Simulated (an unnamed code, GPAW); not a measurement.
# Second-order optical response of PbSeS (model structure)

Aim: the second-order susceptibility of PbSeS (model structure), which has no centre of inversion. The cell was made here by substitution or stacking, whether or not such a phase is known. The cell is first relaxed with the unnamed code.

Method: DFT, RPBE, plane-wave PAW (GPAW data sets), scalar-relativistic, independent-particle second-harmonic generation, in GPAW 26.7.0.

Report form: the programs' logs are mostly left out.

**1. Set-up**

The cell holds 3 atoms: 1 Pb, 1 Se and 1 S. Its edges and angles: a = 3.825 Å, b = 3.825 Å, c = 29.976 Å, α = 90.0°, β = 90.0°, γ = 120.0°. All Sn replaced by Pb in a single layer of SnSeS. Vacuum lies along c. The height across the vacuum is the one that the program set for its solve, not the one typed.

**2. Relaxation**

Spectra hang on bond lengths, so the cell is first brought to its minimum.

This step: DFT, RPBE, plane-wave PAW, default files, scalar-relativistic, relaxation (unnamed code).

input.yaml reads:

```yaml
crystal:
  lattice:
    - [3.8252831424, 5.8e-09, 0.0]
    - [-1.9126415762, 3.3127923751, 0.0]
    - [0.0, 0.0, 19.0352208]
  atoms:
    - { symbol: Pb, position: [0.3333333333, 0.6666666667, 0.49609936] }
    - { symbol: Se, position: [0.0, 0.0, 0.58110632] }
    - { symbol: S, position: [0.6666666667, 0.3333333333, 0.41889368] }
  periodic: [true, true, false]
kpoints:
  mp_grid: { grid: [7, 7, 1] }
scf:
  occupations: { method: fermi_dirac, width: 0.05 }
hamiltonian:
  xc: rpbe
output:
  forces: true
  stress: true
relax:
  f_tol: 0.02
  max_steps: 50
  cell: {}
```

The run is started by

```bash
$ dft run input.yaml --threads 1 --pin off --max-ram 4096MiB --backend cpu --events-out ev --progress --plain --runs-dir out
```

Wall time 33 s (1 thread of Arm Neoverse V2, shared host); peak memory 0.51 GiB.

With the open boundary the program solves in a cell lengthened to 30.0 Å along the normal; volumes below are of that cell.

Step by step:

```tsv
step	energy less that of the first step (eV)	largest force component (eV/Å)	volume (Å³)
1	0.0000	1.0974	379.86
2	-0.1285	0.5182	390.09
3	-0.2007	0.2101	405.89
4	-0.2075	0.0613	412.65
5	-0.2079	0.0141	412.58
6*	-0.2083	0.0141	412.58
```

Relaxation steps marked * repeat the geometry before them on a plane-wave basis chosen anew for their cell, so energy and pressure can jump there.

Forces are held to the 6 operations that the run works with; a distortion that breaks them can't arise in this run.

```tsv
cell as run	before	after	change
a (Å)	3.825	3.987	+4.2 %
b (Å)	3.825	3.987	+4.2 %
```

The atoms that moved most (Å, along periodic axes as changes of fractional coordinates times the final cell, across vacuum about the mean position):

```tsv
atom	dx	dy	dz	length
Se2	0.000	0.000	0.068	0.068
S3	0.000	0.000	-0.062	0.062
Pb1	0.000	0.000	-0.006	0.006
```

The relaxed structure:

```xyz
3
Lattice="3.9866 0.0000 0.0000 -1.9933 3.4525 0.0000 0.0000 0.0000 29.9755" Properties=species:S:1:pos:R:3
Pb    0.0000    2.3017    9.4372
Se    0.0000    0.0000   11.1296
S     1.9933    1.1508    7.9119
```

The relaxation ends with a largest force component of 0.014 eV/Å.

**3. Ground state**

The self-consistent density comes first; it also tells whether there is a gap, which decides the occupations and the need for a Drude term.

This step: DFT, RPBE, plane-wave PAW (GPAW data sets), scalar-relativistic, ground state (GPAW 26.7.0).

The cell differs from the one that the last finished run ended in (c 29.976 → 19.035 Å).

gs.py reads:

```python
from ase import Atoms
from ase.dft.bandgap import bandgap
from gpaw import GPAW, PW, FermiDirac

atoms = Atoms(['Pb', 'Se', 'S'],
              cell=[[3.986608147783, 0.000000006002, 0.000000000000],
                    [-1.993304079090, 3.452503927913, 0.000000000000],
                    [0.000000000000, 0.000000000000, 19.035220800000]],
              scaled_positions=[[0.333333333333, 0.666666666667, 0.495612080300],
                                [0.000000000000, 0.000000000000, 0.584519686800],
                                [0.666666666667, 0.333333333333, 0.415480313200]],
              pbc=[True, True, False])
atoms.calc = GPAW(mode=PW(400), xc='RPBE', kpts={'size': (7, 7, 1), 'gamma': True},
                  occupations=FermiDirac(0.05), maxiter=150, txt='gs.txt')
print('energy (eV)', atoms.get_potential_energy())
print('Fermi level (eV)', atoms.calc.get_fermi_level())
print('valence electrons', atoms.calc.get_number_of_electrons())
print('gap (eV)', bandgap(atoms.calc, output=None)[0])
print('direct gap (eV)', bandgap(atoms.calc, direct=True, output=None)[0])
atoms.calc.write('gs.gpw')
```

The run is started by

```bash
$ OMP_NUM_THREADS=1 python gs.py
```

Read-outs, printed or worked out from the files:

| Item | Value |
| --- | --- |
| energy | -10.37 eV |
| Fermi energy | -2.762 eV |
| gap on the k-mesh | 0.4031 eV |
| direct gap on the mesh | 0.6624 eV |
| electrons | 26 |

There is a gap, 0.40 eV on this mesh (points off the mesh can give less).

**4. Momentum matrix elements**

First the matrix elements, on the mesh without point-group folding.

This step: DFT, RPBE, plane-wave PAW (GPAW data sets), scalar-relativistic, bands at fixed density, momentum matrix elements (GPAW 26.7.0).

nlo.py reads:

```python
from ase.dft.bandgap import bandgap
from gpaw import GPAW, FermiDirac
from gpaw.nlopt.matrixel import make_nlodata

calc = GPAW('gs.gpw').fixed_density(kpts={'size': (18, 18, 1), 'gamma': True}, nbands=32, convergence={'bands': 26},
                                    occupations=FermiDirac(0.001), symmetry={'point_group': False, 'time_reversal': True}, txt='nlo.txt')
print('gap (eV)', bandgap(calc, output=None)[0])
print('direct gap (eV)', bandgap(calc, direct=True, output=None)[0])
print('top band over the Fermi level (eV)', min(calc.get_eigenvalues(kpt=k)[25] for k in range(len(calc.get_ibz_k_points()))) - calc.get_fermi_level())
calc.write('nlo.gpw', mode='all')
make_nlodata('nlo.gpw', ni=0, nf=26).write('mml.npz')
```

The run is started by

```bash
$ OMP_NUM_THREADS=1 python nlo.py
```

Read-outs, printed or worked out from the files:

```
direct gap on the mesh : 0.6033 eV
```

**5. Second-harmonic generation**

The second-order response, which needs sums over three bands.

This step: DFT, RPBE, plane-wave PAW (GPAW data sets), scalar-relativistic, independent-particle second-harmonic generation (GPAW 26.7.0).

shg.py reads:

```python
import numpy as np
from gpaw.mpi import world
from gpaw.nlopt.basic import NLOData
from gpaw.nlopt.shg import get_shg

nlodata = NLOData.load('mml.npz', comm=world)
w = np.linspace(0.05, 6, 121)
for pol in ['xxy', 'xxz', 'zxx', 'zzz']:
    x = get_shg(nlodata, freqs=w, eta=0.05, pol=pol, eshift=0, gauge='lg', out_name=f'shg_{pol}.npy')
    np.savetxt(f'shg_{pol}.txt', np.c_[w, x[1].real * 1e12, x[1].imag * 1e12], fmt='%.5g', header='eV, Re and Im chi(2) in pm/V')
```

The run is started by

```bash
$ OMP_NUM_THREADS=1 python shg.py
```

Numbers from this step:

| Quantity | Value |
| --- | --- |
| largest chi(2) component at low energy | 528.2 nm pm/V |
| largest chi(2) at a resonance | 3902 nm pm/V |

Sum at mesh points, not converged in k. Table of |χ(2)(−2ω;ω,ω)| by pump photon energy; values in nm pm/V:

```tsv
pump photon energy (eV)	xxy	xxz	zxx	zzz
0.5	2870	425	1192	13.9
1.0	1480	498	693	65.2
1.5	687	448	704	127
2.0	410	270	342	102
2.5	385	289	294	80.2
3.0	119	73.9	121	48.7
3.5	19.8	22.0	47.3	16.5
4.0	51.2	67.0	47.6	31.9
4.5	73.5	43.5	37.7	39.9
5.0	68.3	24.4	159	54.5
5.5	42.7	14.5	28.0	50.9
6.0	16.3	14.1	8.67	24.4
```

**6. Shift current**

Without inversion, absorption moves charge within the cell, which gives a direct current under uniform light.

This step: DFT, RPBE, plane-wave PAW (GPAW data sets), scalar-relativistic, independent-particle shift current (GPAW 26.7.0).

shift.py reads:

```python
import numpy as np
from gpaw.mpi import world
from gpaw.nlopt.basic import NLOData
from gpaw.nlopt.shift import get_shift

nlodata = NLOData.load('mml.npz', comm=world)
w = np.linspace(0.0, 8, 121)
for pol in ['xxy', 'xxz', 'zxx', 'zzz']:
    x = get_shift(nlodata, freqs=w, eta=0.05, pol=pol, eshift=0, Etol=0.01, out_name=f'shift_{pol}.npy')
    np.savetxt(f'shift_{pol}.txt', np.c_[w, x[1].real * 1e6], fmt='%.5g', header='eV, sigma in uA/V^2')
```

The run is started by

```bash
$ OMP_NUM_THREADS=1 python shift.py
```

Numbers from this step:

- largest shift conductivity in size: 47.21 nm uA/V²

Sum at mesh points, not converged in k. Shift-current conductivity against photon energy; values in nm uA/V²:

```tsv
photon energy (eV)	xxy	xxz	zxx	zzz
0.00	0	0	0	0
0.25	0.979	-0.130	-0.180	-0.00123
0.50	7.21	-1.08	-1.57	-0.00491
0.75	38.1	-5.13	-7.21	-0.0474
1.00	28.5	-2.81	-2.51	-0.470
1.25	-9.38	0.231	-2.57	0.360
1.50	9.36	0.682	2.29	0.0612
1.75	28.0	-5.63	5.03	0.240
2.00	22.2	-5.10	7.15	0.301
2.25	19.4	13.2	7.65	-1.10
2.50	10.6	-5.25	19.3	-0.489
2.75	8.12	0.451	4.77	0.778
3.00	8.65	0.976	3.80	0.353
3.25	7.73	0.492	0.379	0.569
3.50	-2.09	2.69	-0.411	1.17
3.75	-11.7	1.65	-4.33	1.04
4.00	-18.0	2.12	-5.33	0.596
4.25	-17.1	-1.23	-6.36	0.526
4.50	-12.6	-7.82	-6.39	-0.0179
4.75	-8.48	-24.7	-3.69	0.316
5.00	-21.6	-8.39	-3.13	-0.984
5.25	-7.03	-16.6	-1.30	-1.70
5.50	-4.99	-19.9	-0.836	-2.21
5.75	-1.09	-21.4	-0.714	-3.53
6.00	2.14	10.4	-0.0362	-4.08
6.25	-2.75	-30.1	0.118	0.0520
6.50	-3.24	-0.601	-0.404	-0.270
6.75	-3.43	0.396	-0.305	-0.878
7.00	-2.42	-1.41	0.518	-0.480
7.25	-1.47	-1.96	1.01	2.26
7.50	1.14	-0.302	1.34	1.46
7.75	0.494	-1.27	0.329	1.59
8.00	1.76	-1.49	0.559	1.38
```

**7. Velocity gauge**

The velocity gauge is another way to write the same sum; with enough bands both gauges agree.

This step: DFT, RPBE, plane-wave PAW (GPAW data sets), scalar-relativistic, independent-particle second-harmonic generation (GPAW 26.7.0).

shg.py reads:

```python
import numpy as np
from gpaw.mpi import world
from gpaw.nlopt.basic import NLOData
from gpaw.nlopt.shg import get_shg

nlodata = NLOData.load('mml.npz', comm=world)
w = np.linspace(0.05, 6, 121)
for pol in ['xxy']:
    x = get_shg(nlodata, freqs=w, eta=0.05, pol=pol, eshift=0, gauge='vg', out_name=f'shg_{pol}.npy')
    np.savetxt(f'shg_{pol}.txt', np.c_[w, x[1].real * 1e12, x[1].imag * 1e12], fmt='%.5g', header='eV, Re and Im chi(2) in pm/V')
```

The run is started by

```bash
$ OMP_NUM_THREADS=1 python shg.py
```

Sum at mesh points, not converged in k. The |χ(2)(−2ω;ω,ω)|, xxy by pump photon energy:

pump photon energy (eV), |χ(2)(−2ω;ω,ω)|, xxy (nm pm/V) and a bar:
```
      0.2        957 #########
      0.4       2742 #########################
      0.6       3311 ##############################
      0.8       2882 ##########################
      1.0       1480 #############
      1.2       1031 #########
      1.4       1005 #########
      1.6        814 #######
      1.8        659 ######
      2.0        410 ####
      2.2        180 ##
      2.4        308 ###
      2.6        217 ##
      2.8        121 #
      3.0        119 #
      3.2         48 
      3.4         40 
      3.6         48 
      3.8         69 #
      4.0         51 
      4.2        131 #
      4.4         56 
      4.6         52 
      4.8         56 
      5.0         68 #
      5.2         21 
      5.4         48 
      5.6         11 
      5.8          8 
      6.0         16
```

The low-energy χ(2) xxy stays at 528 nm pm/V.

**8. Summary of results**

```
largest chi(2) component at low energy (second-harmonic generation, xxy) : 528 nm pm/V
largest shift conductivity in size (shift current)                       : 47.2 nm uA/V²
largest chi(2) component at low energy (velocity gauge, xxy)             : 528 nm pm/V
```

What this shows: χ(2) at low energy, read on the largest component that both runs hold, changes by under 1 % in “velocity gauge”. The largest component at low energy is 528 nm pm/V; the highest resonance of the components run reaches 3902 nm pm/V on the program's fine grid, a height that hangs on mesh and broadening. The velocity gauge needs far more bands than the length gauge, so a difference between the two shows the truncation of the band sum. Heights and fine structure depend on the k-mesh and the broadening typed. These are independent-particle sums without local fields or excitons, and a gap that is too small makes χ(2) too large. The scripts print values over the cell's volume; the tables give them times the cell height, 1.90 nm. Spin-orbit coupling is left out although heavy atoms are present.

[Machine, clock and banner lines and Python warnings are left out of the logs.]

[Logs are printed without paths, hosts, clocks, repeated set-up lines and the standing remarks that a program may print on its own settings, such as how far it seeks lower states.]

[Hosts, paths, dates, database ids (printed as entryN), source tags and the programs' standing remarks are cut or masked in the printed files.]
